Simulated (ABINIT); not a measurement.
# A GW chain in ABINIT: K2Te (Fm-3m), part 3 of 3

How does a plane-wave GW calculation on K2Te (Fm-3m) run from the first input to the gap?

ABINIT 10.8.3; LDA and many-body steps on it, plane waves. Known limits of the many-body steps: not at the basis limit; exchange with frozen shells missing; no spin-orbit coupling; coarse k mesh.

So far. Step 4 (Empty states on the mesh, 2×2×2 mesh, 91 bands): On this mesh the gap is 1.961 eV. Step 5 (Screening, 2×2×2 mesh, 83 bands, screening to 98 eV): Local fields lower ε∞ by 19 %. On a Γ-centred mesh this coarse the value itself is usually too large, while a short band sum pulls it down.

The database entry behind the starting cell differs from later determinations by our own check (0.1 to 0.3 % short, probably kX units), so it need not match the best structure at ambient conditions.

**6. Self-energy, 2×2×2 mesh, 83 bands, screening to 98 eV**

The self-energy is evaluated for the states that the input lists, and the levels follow from it, in one-shot runs by the linearised quasiparticle equation.

This step: G0W0 on LDA, plane waves, norm-conserving pseudopotentials.

run.abi reads:

```
acell 3*1.0 Angstrom
rprim 
  -0.000000000000 4.076000000000 4.076000000000
  4.076000000000 -0.000000000000 4.076000000000
  4.076000000000 4.076000000000 -0.000000000000
ntypat 2
znucl 19 52
natom 3
typat 1 1 2
xred 
  0.250000000000 0.250000000000 0.250000000000
  0.750000000000 0.750000000000 0.750000000000
  0.000000000000 0.000000000000 0.000000000000
pp_dirpath "pseudos"
pseudos "K.upf, Te.upf"
ecut 34
ngkpt 2 2 2
nshiftk 1
shiftk 0 0 0
kptopt 1
chksymbreak 0
istwfk *1
occopt 1
irdwfk 1
optdriver 4
nband 83
gwcalctyp 0
ecutsigx 34
symsigma 1
nkptgw 2
kptgw 
  0.5000000000 0.0000000000 0.0000000000
  0.0000000000 0.0000000000 0.0000000000
bdgw 
  16 19
  15 20
ecuteps 3.6
irdscr 1
ppmodel 1
indata_prefix "in"
outdata_prefix "out"
tmpdata_prefix "tmp"
```

Run with:

```console
$ OMP_NUM_THREADS=1 mpirun -n 4 abinit run.abi > log
```

Numbers of over 12 decimals in the logs are rounded to 6 here.

The program printed:

```text
.Version 10.8.3 of ABINIT. v10.8.2 released Aug 2026.

 Symmetries : space group Fm -3 m (#225); Bravais cF (face-center cubic)
[... echo of the input left out ...]
== DATASET  1 ==================================================================
-   mpi_nproc: 4, omp_nthreads: 1 (-1 if OMP is not activated)

--- !DatasetInfo
iteration_state: {dtset: 1, }
dimensions: {natom: 3, nkpt: 3, mband: 83, nsppol: 1, nspinor: 1, nspden: 1, mpw: 8694, }
cutoff_energies: {ecut:  34.0, pawecutdg:  -1.0, }
electrons: {nelect:   3.40000000E+01, charge:   0.00000000E+00, occopt:   1.00000000E+00, tsmear:   1.00000000E-02, }

 SIGMA: Calculation of the GW corrections

 Based on a program developped by R.W. Godby, V. Olevano, G. Onida, and L. Reining.
 Incorporated in ABINIT by V. Olevano, G.-M. Rignanese, and M. Torrent.
.Using double precision arithmetic ; gwpc =  8

[... cell and pseudopotentials left out ...]
--------------------------------------------------------------------------------

 ==== K-mesh for the wavefunctions ====
 Number of points in the irreducible wedge :     3
[... list of points left out ...]
 Together with 48 symmetry operations and time-reversal symmetry
 yields     8 points in the full Brillouin Zone.

 ==== Q-mesh for screening function ====
 Number of points in the irreducible wedge :     3
[... list of points left out ...]
 Together with 48 symmetry operations and time-reversal symmetry
 yields     8 points in the full Brillouin Zone.

 vcoul_init : cutoff-mode = AUXILIARY_FUNCTION
 q-points for optical limit:   1
     1)      0.000010    0.000020    0.000030
 setmesh: FFT mesh size selected  =    60x   60x   60
          total number of points  =       216000

 Number of electrons calculated from density =   34.0000; Expected =   34.0000
 average of density, n =  0.037201
 r_s =    1.8583
 omega_plasma =   18.6050 [eV]

 === KS Band Gaps ===
  >>>> For spin  1
   Minimum direct gap =   2.0198 [eV], located at k-point      :   0.0000  0.0000  0.0000
   Fundamental gap    =   1.9613 [eV], Top of valence bands at :   0.5000  0.0000  0.0000
                                       Bottom of conduction at :   0.0000  0.0000  0.0000
 SIGMA fundamental parameters:
 PLASMON POLE MODEL  1
 number of plane-waves for SigmaX                 8657
 number of plane-waves for SigmaC and W            307
 number of plane-waves for wavefunctions          8657
 number of bands                                    83
 number of independent spin polarizations            1
 number of spinorial components                      1
 number of k-points in IBZ                           3
 number of q-points in IBZ                           3
 number of symmetry operations                      48
 number of k-points in BZ                            8
 number of q-points in BZ                            8
 number of frequencies for dSigma/dE                 9
 frequency step for dSigma/dE [eV]                0.25
 number of omega for Sigma on real axis              0
 max omega for Sigma on real axis  [eV]           0.00
 zcut for avoiding poles [eV]                     0.10

 EPSILON^-1 parameters (SCR file):
 dimension of the eps^-1 matrix on file            307
 dimension of the eps^-1 matrix used               307
 number of plane-waves for wavefunctions          8657
 number of bands                                    83
 number of q-points in IBZ                           3
 number of frequencies                               2
 number of real frequencies                          1
 number of imag frequencies                          1

 matrix elements of self-energy operator (all in [eV])

 Perturbative Calculation

--- !SelfEnergy_ee
iteration_state: {dtset: 1, }
kpoint     : [   0.500,    0.000,    0.000, ]
spin       : 1
KS_gap     :    3.785
QP_gap     :    5.534
Delta_QP_KS:    1.749
data: !SigmaeeData |
     Band     E0 <VxcDFT>   SigX SigC(E0)      Z dSigC/dE  Sig(E)    E-E0       E
       16   0.842 -10.969 -13.653   1.754   0.790  -0.266 -11.703  -0.734   0.107
       17   0.842 -10.969 -13.653   1.754   0.790  -0.266 -11.703  -0.734   0.107
       18   4.627  -7.379  -3.238  -2.902   0.819  -0.221  -6.364   1.014   5.641
       19   5.334  -6.944  -3.330  -2.774   0.817  -0.224  -6.258   0.686   6.020

--- !SelfEnergy_ee
iteration_state: {dtset: 1, }
kpoint     : [   0.000,    0.000,    0.000, ]
spin       : 1
KS_gap     :    2.020
QP_gap     :    3.530
Delta_QP_KS:    1.511
data: !SigmaeeData |
     Band     E0 <VxcDFT>   SigX SigC(E0)      Z dSigC/dE  Sig(E)    E-E0       E
       15   0.783 -10.805 -13.449   1.738   0.790  -0.265 -11.521  -0.717   0.066
       16   0.783 -10.805 -13.449   1.738   0.790  -0.265 -11.521  -0.717   0.066
       17   0.783 -10.805 -13.449   1.738   0.790  -0.265 -11.521  -0.717   0.066
       18   2.803  -6.707  -3.035  -2.710   0.825  -0.212  -5.913   0.794   3.597
       19   5.695  -8.387  -3.512  -2.943   0.816  -0.226  -6.811   1.576   7.272
       20   5.695  -8.387  -3.512  -2.943   0.816  -0.226  -6.811   1.576   7.272

== END DATASET(S) ==============================================================
================================================================================

 -outvars: echo values of variables after computation  --------
           etotal      0.0000000000E+00
            nband          83
             nkpt           3
          spgroup         225
 [... the other variables as echoed above ...]

 Calculation completed.
```

Numbers from this step:

| Item | Value |
| --- | --- |
| G0W0 gap on the points computed | 3.490 eV |
| starting gap on the mesh | 1.961 eV |
| k of the valence top | 0.5, 0, 0 |
| k of the conduction bottom | 0, 0, 0 |
| Z at the valence top | 0.79 |
| Z at the conduction bottom | 0.825 |
| least direct G0W0 gap on the computed points | 3.531 eV |

The gap on the mesh goes from 1.96 eV to 3.49 eV, a correction of +1.53 eV.

Limits: finite bands, cutoff and mesh; exchange with frozen shells missing; no spin-orbit coupling; coarse k mesh. v1 is the top filled band, c1 the lowest empty one. The levels before and after the correction (eV, zero at the valence-band top of each column):

```csv
,conduction bottom,valence top
Kohn-Sham,1.96,0.00
G0W0,3.49,0.00
```

```csv
,level,energy (eV)
Kohn-Sham,(0.5 0 0) v2-v1,0.000
Kohn-Sham,(0.5 0 0) c1,3.785
Kohn-Sham,(0.5 0 0) c2,4.492
Kohn-Sham,Γ v3-v1,-0.059
Kohn-Sham,Γ c1,1.961
Kohn-Sham,Γ c2-c3,4.854
G0W0,(0.5 0 0) v2-v1,0.000
G0W0,(0.5 0 0) c1,5.534
G0W0,(0.5 0 0) c2,5.913
G0W0,Γ v3-v1,-0.041
G0W0,Γ c1,3.490
G0W0,Γ c2-c3,7.165
```

**8. What came out**

```json
{
 "LDA gap": "1.96 eV, indirect",
 "G0W0 gap on the mesh": "3.49 eV",
 "GW settings": "2×2×2 mesh, 83 bands, screening to 98 eV, Godby-Needs plasmon pole",
 "known limits": "not at the basis limit; exchange with frozen shells missing; no spin-orbit coupling; coarse k mesh"
}
```

G0W0 moves the gap on the mesh from 1.96 eV to 3.49 eV (+1.53 eV), with Z of 0.79 and 0.82 at the edges. Local fields lower the RPA ε∞ on this mesh from 6.38 to 5.16; a Γ-centred mesh this coarse tends to raise both, most where the direct gap is narrow, while a short band sum lowers them. Only 2 of the mesh's irreducible points were corrected, so a valley elsewhere could overtake. The dearest step here is «bands along the symmetry lines». Bands and cutoff are finite, so the gap is not at the basis limit. The miss can reach some tenths of an eV and take either sign; the mesh is an error of its own. In the G0W0 run levels were corrected at 2 k points alone, so a gap called «on the mesh» is the least over those, and an edge elsewhere would be missed. The 2×2×2 mesh is coarse for this cell, which bears on the long-range parts of exchange and screening. The norm-conserving file of at least one element keeps a d shell over frozen s and p shells of the same row. Exchange with those shells is missing from the self-energy, an error of 0.3 to 0.9 eV in cases checked, whose sign depends on which edge lies on those atoms. The many-body steps are scalar-relativistic: spin-orbit coupling is not in them.

[Paths, hosts, dates, memory and timing lines, banners, echoed tables and standing remarks are left out of the program output.]

[Logs are printed without paths, hosts, clocks, repeated set-up lines and the standing remarks that a program may print on its own settings, such as how far it seeks lower states.]

[Runs of the session that timed out or met a known fault of the program may be left out.]

[Hosts, paths, dates, database ids (printed as entryN), source tags and the programs' standing remarks are cut or masked in the printed files.]

[G0W0 gaps are taken among the corrected bands and points alone; a level outside them can change the order at an edge.]

[Where the unnamed code stands beside ABINIT at settings called matched, ABINIT's density can come from a denser mesh and the files from another edition; pairs whose starting gaps differed by over 0.03 eV were left out, so agreement reads better than it is.]
